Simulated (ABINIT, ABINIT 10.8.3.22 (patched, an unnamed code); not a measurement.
**KZnF3 (Pm-3m): G0W0 on several meshes in ABINIT**

Wanted: mesh dependence and cost of G0W0 for KZnF3 (Pm-3m).

Main program and level: ABINIT 10.8.3.22 (patched build); LDA and many-body steps on it, plane waves.

## Step 1: The starting structure

Symmetry: Pm-3m, No. 221, cubic system. Conventional cell: a = 4.050 Å, b = 4.050 Å, c = 4.050 Å, α = 90.00°, β = 90.00°, γ = 90.00°. Nearest to K lie 12 F at 2.86 Å. Nearest to Zn lie 6 F at 2.03 Å. Nearest to F lie 2 Zn at 2.03 Å and 4 K at 2.86 Å. Farther neighbours and most contacts between anions are not listed.

The cell and positions come from the Crystallography Open Database and are kept as given unless a step says otherwise.

## Step 2: Empty states on the mesh, 2×2×2 mesh, 144 bands

This step: ABINIT 10.8.3.22 (patched build); DFT, LDA, plane waves, norm-conserving pseudopotentials.

The sums over transitions need many empty states on a uniform mesh; this step solves for them.

run.abi reads:

```
acell 3*1.0 Angstrom
rprim 
  4.050000000000 0.000000000000 0.000000000000
  0.000000000000 4.050000000000 0.000000000000
  0.000000000000 0.000000000000 4.050000000000
ntypat 3
znucl 19 30 9
natom 5
typat 1 2 3 3 3
xred 
  0.000000000000 0.000000000000 0.000000000000
  0.500000000000 0.500000000000 0.500000000000
  0.500000000000 0.500000000000 0.000000000000
  0.000000000000 0.500000000000 0.500000000000
  0.500000000000 0.000000000000 0.500000000000
pp_dirpath "pseudos"
pseudos "K.upf, Zn.upf, F.upf"
ecut 36
ngkpt 2 2 2
nshiftk 1
shiftk 0 0 0
kptopt 1
chksymbreak 0
iscf -2
irdden 1
istwfk *1
nband 144
nbdbuf 12
tolwfr 1e-09
nstep 60
prtvol 0
indata_prefix "in"
outdata_prefix "out"
tmpdata_prefix "tmp"
```

Run with:

```bash
> abinit run.abi > log
```

Numbers of over 12 decimals in the logs are rounded to 6 here.

The log of the run:

```text
.Version 10.8.3.22 of ABINIT. v10.8.2 released Aug 2026.

 Symmetries : space group Pm -3 m (#221); Bravais cP (primitive cubic)
[... echo of the input left out ...]
== DATASET  1 ==================================================================
-   mpi_nproc: 1, omp_nthreads: -1 (-1 if OMP is not activated)

--- !DatasetInfo
iteration_state: {dtset: 1, }
dimensions: {natom: 5, nkpt: 4, mband: 144, nsppol: 1, nspinor: 1, nspden: 1, mpw: 4680, }
cutoff_energies: {ecut:  36.0, pawecutdg:  -1.0, }
[...]
2.90376    2.90376    2.90376    2.92064    2.92845    2.92845    2.94036    2.94036
   2.94036    2.97393    2.97393    2.97393    3.02374    3.02374    3.02378    3.07942
 prteigrs : prtvol=0 or 1, do not print more k-points.

== END DATASET(S) ==============================================================
================================================================================

 -outvars: echo values of variables after computation  --------
            nband         144
             nkpt           4
          spgroup         221
 [... the other variables as echoed above ...]

 Calculation completed.
```

It took 89 s on 1 MPI rank of Arm Neoverse V1, shared host; peak memory 0.12 GiB.

This step gave:

```
gap                                                           : 3.736 eV
k of the valence top                                          : 0.5, 0.5, 0.5
k of the conduction bottom                                    : 0, 0, 0
least direct gap                                              : 5.433 eV
k points computed                                             : 4
lowest point of the top converged band, above the valence top : 73.1358 eV
```

On this mesh the gap is 3.736 eV.

The density comes from a self-consistent run that is not shown.

## Step 3: Screening, 2×2×2 mesh, 69 bands, screening to 114.3 eV

The RPA dielectric matrix is built and inverted for each q.

This step: RPA screening on LDA, plane waves, norm-conserving pseudopotentials.

run.abi: that of step 2 with these lines changed.

```diff
@@ -23,10 +23,11 @@
 chksymbreak 0
-iscf -2
-irdden 1
 istwfk *1
-nband 144
-nbdbuf 12
-tolwfr 1e-09
-nstep 60
-prtvol 0
+occopt 1
+irdwfk 1
+optdriver 3
+nband 69
+ecuteps 4.2
+inclvkb 2
+awtr 1
+symchi 1
 indata_prefix "in"
```

Run with:

```bash
> abinit run.abi > log
```

The log of the run:

```text
.Version 10.8.3.22 of ABINIT. v10.8.2 released Aug 2026.

 Symmetries : space group Pm -3 m (#221); Bravais cP (primitive cubic)
[... echo of the input left out ...]
== DATASET  1 ==================================================================
-   mpi_nproc: 1, omp_nthreads: -1 (-1 if OMP is not activated)

--- !DatasetInfo
iteration_state: {dtset: 1, }
dimensions: {natom: 5, nkpt: 4, mband: 69, nsppol: 1, nspinor: 1, nspden: 1, mpw: 4680, }
cutoff_energies: {ecut:  36.0, pawecutdg:  -1.0, }
electrons: {nelect:   5.00000000E+01, charge:   0.00000000E+00, occopt:   1.00000000E+00, tsmear:   1.00000000E-02, }

 SCREENING: Calculation of the susceptibility and dielectric matrices

 Based on a program developped by R.W. Godby, V. Olevano, G. Onida, and L. Reining.
 Incorporated in ABINIT by V. Olevano, G.-M. Rignanese, and M. Torrent.
.Using double precision arithmetic ; gwpc =  8

[... cell and pseudopotentials left out ...]
--------------------------------------------------------------------------------

 ==== K-mesh for the wavefunctions ====
 Number of points in the irreducible wedge :     4
[... list of points left out ...]
 Together with 48 symmetry operations and time-reversal symmetry
 yields     8 points in the full Brillouin Zone.

 ==== Q-mesh for the screening function ====
 Number of points in the irreducible wedge :     4
[... list of points left out ...]
 Together with 48 symmetry operations and time-reversal symmetry
 yields     8 points in the full Brillouin Zone.

 setmesh: FFT mesh size selected  =    27x   27x   27
          total number of points  =        19683

 vcoul_init : cutoff-mode = AUXILIARY_FUNCTION
 q-points for optical limit:   1
     1)      0.000010    0.000020    0.000030

- screening: taking advantage of time-reversal symmetry
- Maximum band index for partially occupied states nbvw = 25
- Remaining bands to be divided among processors   nbcw = 44
- Number of bands treated by each node ~44

 Number of electrons calculated from density =   50.0000; Expected =   50.0000
 average of density, n =  0.111534
 r_s =    1.2887
 omega_plasma =   32.2151 [eV]

 calculating chi0 at frequencies [eV] :
  1    0.000000E+00    0.000000E+00
  2    0.000000E+00    3.221512E+01

--------------------------------------------------------------------------------
  q-point number  1        q = ( 0.000000, 0.000000, 0.000000) [r.l.u.]
--------------------------------------------------------------------------------
[... chi0 elements left out ...]
 For q-point:  0.000010 0.000020 0.000030
  dielectric constant =   2.3991
  dielectric constant without local fields =   2.5319

  Average fulfillment of the sum rule on Im[epsilon] for q-point    1 :     26.73  [%]
[... wings left out ...]
  q-point number  2        q = ( 0.500000, 0.000000, 0.000000) [r.l.u.]
--------------------------------------------------------------------------------
[... chi0 elements left out ...]
  Average fulfillment of the sum rule on Im[epsilon] for q-point    2 :     33.20  [%]

 [... 2 further q-points ...]
```

Run time: 22 s. Hardware: 1 MPI rank; peak memory 0.24 GiB.

Numbers from this step:

| Item | Value |
| --- | --- |
| ε∞ with local fields, on this mesh, along the program's q direction | 2.399 |
| the same without local fields | 2.532 |
| plasma frequency | 32.22 eV |
| plane waves in the screening matrix | 179 |

Local fields lower ε∞ by 5 %. On a Γ-centred mesh this coarse the value itself is usually too large, while a short band sum pulls it down.

## Step 4: 2×2×2

The self-energy is evaluated for the states that the input lists, and the levels follow from it, in one-shot runs by the linearised quasiparticle equation.

This step: G0W0 on LDA, plane waves, norm-conserving pseudopotentials.

run.abi: that of step 3 with these lines changed.

```diff
@@ -26,8 +26,17 @@
 irdwfk 1
-optdriver 3
+optdriver 4
 nband 69
+gwcalctyp 0
+ecutsigx 36
+symsigma 1
+nkptgw 2
+kptgw 
+  0.5000000000 0.5000000000 0.5000000000
+  0.0000000000 0.0000000000 0.0000000000
+bdgw 
+  24 28
+  23 28
 ecuteps 4.2
-inclvkb 2
-awtr 1
-symchi 1
+irdscr 1
+ppmodel 1
 indata_prefix "in"
```

Run with:

```bash
> abinit run.abi > log
```

The log of the run:

```text
.Version 10.8.3.22 of ABINIT. v10.8.2 released Aug 2026.

 Symmetries : space group Pm -3 m (#221); Bravais cP (primitive cubic)
[... echo of the input left out ...]
== DATASET  1 ==================================================================
-   mpi_nproc: 1, omp_nthreads: -1 (-1 if OMP is not activated)

--- !DatasetInfo
iteration_state: {dtset: 1, }
dimensions: {natom: 5, nkpt: 4, mband: 69, nsppol: 1, nspinor: 1, nspden: 1, mpw: 4680, }
cutoff_energies: {ecut:  36.0, pawecutdg:  -1.0, }
electrons: {nelect:   5.00000000E+01, charge:   0.00000000E+00, occopt:   1.00000000E+00, tsmear:   1.00000000E-02, }

 SIGMA: Calculation of the GW corrections

 Based on a program developped by R.W. Godby, V. Olevano, G. Onida, and L. Reining.
 Incorporated in ABINIT by V. Olevano, G.-M. Rignanese, and M. Torrent.
.Using double precision arithmetic ; gwpc =  8

[... cell and pseudopotentials left out ...]
--------------------------------------------------------------------------------

 ==== K-mesh for the wavefunctions ====
 Number of points in the irreducible wedge :     4
[... list of points left out ...]
 Together with 48 symmetry operations and time-reversal symmetry
 yields     8 points in the full Brillouin Zone.

 ==== Q-mesh for screening function ====
 Number of points in the irreducible wedge :     4
[... list of points left out ...]
 Together with 48 symmetry operations and time-reversal symmetry
 yields     8 points in the full Brillouin Zone.

 vcoul_init : cutoff-mode = AUXILIARY_FUNCTION
 q-points for optical limit:   1
     1)      0.000010    0.000020    0.000030
 setmesh: FFT mesh size selected  =    45x   45x   45
          total number of points  =        91125

 Number of electrons calculated from density =   50.0000; Expected =   50.0000
 average of density, n =  0.111534
 r_s =    1.2887
 omega_plasma =   32.2151 [eV]

 === KS Band Gaps ===
  >>>> For spin  1
   Minimum direct gap =   5.4333 [eV], located at k-point      :   0.0000  0.0000  0.0000
   Fundamental gap    =   3.7358 [eV], Top of valence bands at :   0.5000  0.5000  0.5000
                                       Bottom of conduction at :   0.0000  0.0000  0.0000
 SIGMA fundamental parameters:
 PLASMON POLE MODEL  1
 number of plane-waves for SigmaX                 4625
 number of plane-waves for SigmaC and W            179
 number of plane-waves for wavefunctions          4625
 number of bands                                    69
 number of independent spin polarizations            1
 number of spinorial components                      1
 number of k-points in IBZ                           4
 number of q-points in IBZ                           4
 number of symmetry operations                      48
 number of k-points in BZ                            8
 number of q-points in BZ                            8
 number of frequencies for dSigma/dE                 9
 frequency step for dSigma/dE [eV]                0.25
 number of omega for Sigma on real axis              0
 max omega for Sigma on real axis  [eV]           0.00
 zcut for avoiding poles [eV]                     0.10

 EPSILON^-1 parameters (SCR file):
 dimension of the eps^-1 matrix on file            179
 dimension of the eps^-1 matrix used               179
 number of plane-waves for wavefunctions          4625
 number of bands                                    69
 number of q-points in IBZ                           4
 number of frequencies                               2
 number of real frequencies                          1
 number of imag frequencies                          1

 matrix elements of self-energy operator (all in [eV])

 Perturbative Calculation

--- !SelfEnergy_ee
iteration_state: {dtset: 1, }
kpoint     : [   0.500,    0.500,    0.500, ]
spin       : 1
KS_gap     :    8.371
QP_gap     :   12.875
Delta_QP_KS:    4.504
data: !SigmaeeData |
     Band     E0 <VxcDFT>   SigX SigC(E0)      Z dSigC/dE  Sig(E)    E-E0       E
       24   1.578 -28.882 -36.326   5.287   0.820  -0.220 -30.650  -1.769  -0.191
       25   1.578 -28.882 -36.326   5.287   0.820  -0.220 -30.650  -1.769  -0.191
       26   9.949 -11.845  -5.795  -2.951   0.883  -0.133  -9.109   2.736  12.684
       27   9.949 -11.845  -5.795  -2.951   0.883  -0.133  -9.109   2.736  12.684
       28   9.949 -11.845  -5.795  -2.951   0.883  -0.133  -9.109   2.736  12.684

--- !SelfEnergy_ee
iteration_state: {dtset: 1, }
kpoint     : [   0.000,    0.000,    0.000, ]
spin       : 1
KS_gap     :    5.433
QP_gap     :    9.417
Delta_QP_KS:    3.984
data: !SigmaeeData |
     Band     E0 <VxcDFT>   SigX SigC(E0)      Z dSigC/dE  Sig(E)    E-E0       E
       23  -0.120 -22.302 -29.749   5.451   0.804  -0.244 -23.907  -1.605  -1.724
       24  -0.120 -22.302 -29.749   5.451   0.804  -0.244 -23.907  -1.605  -1.724
       25  -0.120 -22.302 -29.749   5.451   0.804  -0.244 -23.907  -1.605  -1.724
       26   5.314 -13.917  -8.336  -2.861   0.874  -0.144 -11.538   2.379   7.692
       27  10.205 -10.303  -4.442  -2.822   0.892  -0.121  -7.593   2.710  12.915
       28  10.205 -10.303  -4.442  -2.822   0.892  -0.121  -7.593   2.710  12.915

== END DATASET(S) ==============================================================
================================================================================

 -outvars: echo values of variables after computation  --------
           etotal      0.0000000000E+00
            nband          69
             nkpt           4
          spgroup         221
 [... the other variables as echoed above ...]

 Calculation completed.
```

Elapsed: 9.9 s, on 1 MPI rank; peak memory 0.28 GiB.

Numbers from this step:

- G0W0 gap on the points computed: 7.883 eV
- starting gap on the mesh: 3.736 eV
- k of the valence top: 0.5, 0.5, 0.5
- k of the conduction bottom: 0, 0, 0
- Z at the valence top: 0.82
- Z at the conduction bottom: 0.874
- least direct G0W0 gap on the computed points: 9.416 eV

The gap on the mesh goes from 3.74 eV to 7.88 eV, a correction of +4.15 eV.

## Step 5: Empty states on the mesh, 4×4×4 mesh, 75 bands

This step: DFT, LDA, plane waves, norm-conserving pseudopotentials.

run.abi: that of step 4 with these lines changed.

```diff
@@ -18,3 +18,3 @@
 ecut 36
-ngkpt 2 2 2
+ngkpt 4 4 4
 nshiftk 1
@@ -23,20 +23,10 @@
 chksymbreak 0
+iscf -2
+irdden 1
 istwfk *1
-occopt 1
-irdwfk 1
-optdriver 4
-nband 69
-gwcalctyp 0
-ecutsigx 36
-symsigma 1
-nkptgw 2
-kptgw 
-  0.5000000000 0.5000000000 0.5000000000
-  0.0000000000 0.0000000000 0.0000000000
-bdgw 
-  24 28
-  23 28
-ecuteps 4.2
-irdscr 1
-ppmodel 1
+nband 75
+nbdbuf 6
+tolwfr 1e-09
+nstep 60
+prtvol 0
 indata_prefix "in"
```

Run with:

```bash
> abinit run.abi > log
```

The log of the run:

```text
.Version 10.8.3.22 of ABINIT. v10.8.2 released Aug 2026.

 Symmetries : space group Pm -3 m (#221); Bravais cP (primitive cubic)
[... echo of the input left out ...]
== DATASET  1 ==================================================================
-   mpi_nproc: 1, omp_nthreads: -1 (-1 if OMP is not activated)

--- !DatasetInfo
iteration_state: {dtset: 1, }
dimensions: {natom: 5, nkpt: 10, mband: 75, nsppol: 1, nspinor: 1, nspden: 1, mpw: 4680, }
cutoff_energies: {ecut:  36.0, pawecutdg:  -1.0, }
[...]
1.26703    1.28290    1.31699    1.50280    1.50280    1.50280    1.51328    1.51328
   1.51328    1.51573    1.62931    1.62931    1.62931    1.63419    1.63419    1.66888
   1.66888    1.66897    1.68807
 prteigrs : prtvol=0 or 1, do not print more k-points.

== END DATASET(S) ==============================================================
================================================================================

 -outvars: echo values of variables after computation  --------
            nband          75
             nkpt          10
          spgroup         221
 [... the other variables as echoed above ...]

 Calculation completed.
```

It took 94 s on 1 MPI rank; peak memory 0.12 GiB.

This step gave:

* gap: 3.736 eV
* k of the valence top: 0.5, 0.5, 0.5
* k of the conduction bottom: 0, 0, 0
* least direct gap: 5.433 eV
* k points computed: 10
* lowest point of the top converged band, above the valence top: 39.39 eV

On this mesh the gap is 3.736 eV.

## Step 6: Screening, 4×4×4 mesh, 69 bands, screening to 114.3 eV

This step: RPA screening on LDA, plane waves, norm-conserving pseudopotentials.

run.abi: that of step 5 with these lines changed.

```diff
@@ -23,10 +23,11 @@
 chksymbreak 0
-iscf -2
-irdden 1
 istwfk *1
-nband 75
-nbdbuf 6
-tolwfr 1e-09
-nstep 60
-prtvol 0
+occopt 1
+irdwfk 1
+optdriver 3
+nband 69
+ecuteps 4.2
+inclvkb 2
+awtr 1
+symchi 1
 indata_prefix "in"
```

Run with:

```bash
> abinit run.abi > log
```

The log of the run:

```text
.Version 10.8.3.22 of ABINIT. v10.8.2 released Aug 2026.

 Symmetries : space group Pm -3 m (#221); Bravais cP (primitive cubic)
[... echo of the input left out ...]
== DATASET  1 ==================================================================
-   mpi_nproc: 1, omp_nthreads: -1 (-1 if OMP is not activated)

--- !DatasetInfo
iteration_state: {dtset: 1, }
dimensions: {natom: 5, nkpt: 10, mband: 69, nsppol: 1, nspinor: 1, nspden: 1, mpw: 4680, }
cutoff_energies: {ecut:  36.0, pawecutdg:  -1.0, }
electrons: {nelect:   5.00000000E+01, charge:   0.00000000E+00, occopt:   1.00000000E+00, tsmear:   1.00000000E-02, }

 SCREENING: Calculation of the susceptibility and dielectric matrices

 Based on a program developped by R.W. Godby, V. Olevano, G. Onida, and L. Reining.
 Incorporated in ABINIT by V. Olevano, G.-M. Rignanese, and M. Torrent.
.Using double precision arithmetic ; gwpc =  8

[... cell and pseudopotentials left out ...]
--------------------------------------------------------------------------------

 ==== K-mesh for the wavefunctions ====
 Number of points in the irreducible wedge :    10
[... list of points left out ...]
 Together with 48 symmetry operations and time-reversal symmetry
 yields    64 points in the full Brillouin Zone.

 ==== Q-mesh for the screening function ====
 Number of points in the irreducible wedge :    10
[... list of points left out ...]
 Together with 48 symmetry operations and time-reversal symmetry
 yields    64 points in the full Brillouin Zone.

 setmesh: FFT mesh size selected  =    27x   27x   27
          total number of points  =        19683

 vcoul_init : cutoff-mode = AUXILIARY_FUNCTION
 q-points for optical limit:   1
     1)      0.000010    0.000020    0.000030

- screening: taking advantage of time-reversal symmetry
- Maximum band index for partially occupied states nbvw = 25
- Remaining bands to be divided among processors   nbcw = 44
- Number of bands treated by each node ~44

 Number of electrons calculated from density =   50.0000; Expected =   50.0000
 average of density, n =  0.111534
 r_s =    1.2887
 omega_plasma =   32.2151 [eV]

 calculating chi0 at frequencies [eV] :
  1    0.000000E+00    0.000000E+00
  2    0.000000E+00    3.221512E+01

--------------------------------------------------------------------------------
  q-point number  1        q = ( 0.000000, 0.000000, 0.000000) [r.l.u.]
--------------------------------------------------------------------------------
[... chi0 elements left out ...]
 For q-point:  0.000010 0.000020 0.000030
  dielectric constant =   2.3417
  dielectric constant without local fields =   2.4721

  Average fulfillment of the sum rule on Im[epsilon] for q-point    1 :     26.47  [%]
[... wings left out ...]
  q-point number  2        q = ( 0.250000, 0.000000, 0.000000) [r.l.u.]
--------------------------------------------------------------------------------
[... chi0 elements left out ...]
  Average fulfillment of the sum rule on Im[epsilon] for q-point    2 :     37.10  [%]

 [... 8 further q-points ...]
```

The job ended after 2.1 min (1 MPI rank; peak memory 0.47 GiB).

This step gave:

```
ε∞ with local fields, on this mesh, along the program's q direction : 2.342
the same without local fields                                       : 2.472
plasma frequency                                                    : 32.22 eV
plane waves in the screening matrix                                 : 179
```

[end of part 1 of 2]

[Paths, hosts, dates, memory and timing lines, banners, echoed tables and standing remarks are left out of the program output.]

[Logs are printed without paths, hosts, clocks, repeated set-up lines and the standing remarks that a program may print on its own settings, such as how far it seeks lower states.]

[Runs of the session that timed out or met a known fault of the program may be left out.]

[Hosts, paths, dates, database ids (printed as entryN), source tags and the programs' standing remarks are cut or masked in the printed files.]

[G0W0 gaps are taken among the corrected bands and points alone; a level outside them can change the order at an edge.]

[Where the unnamed code stands beside ABINIT at settings called matched, ABINIT's density can come from a denser mesh and the files from another edition; pairs whose starting gaps differed by over 0.03 eV were left out, so agreement reads better than it is.]
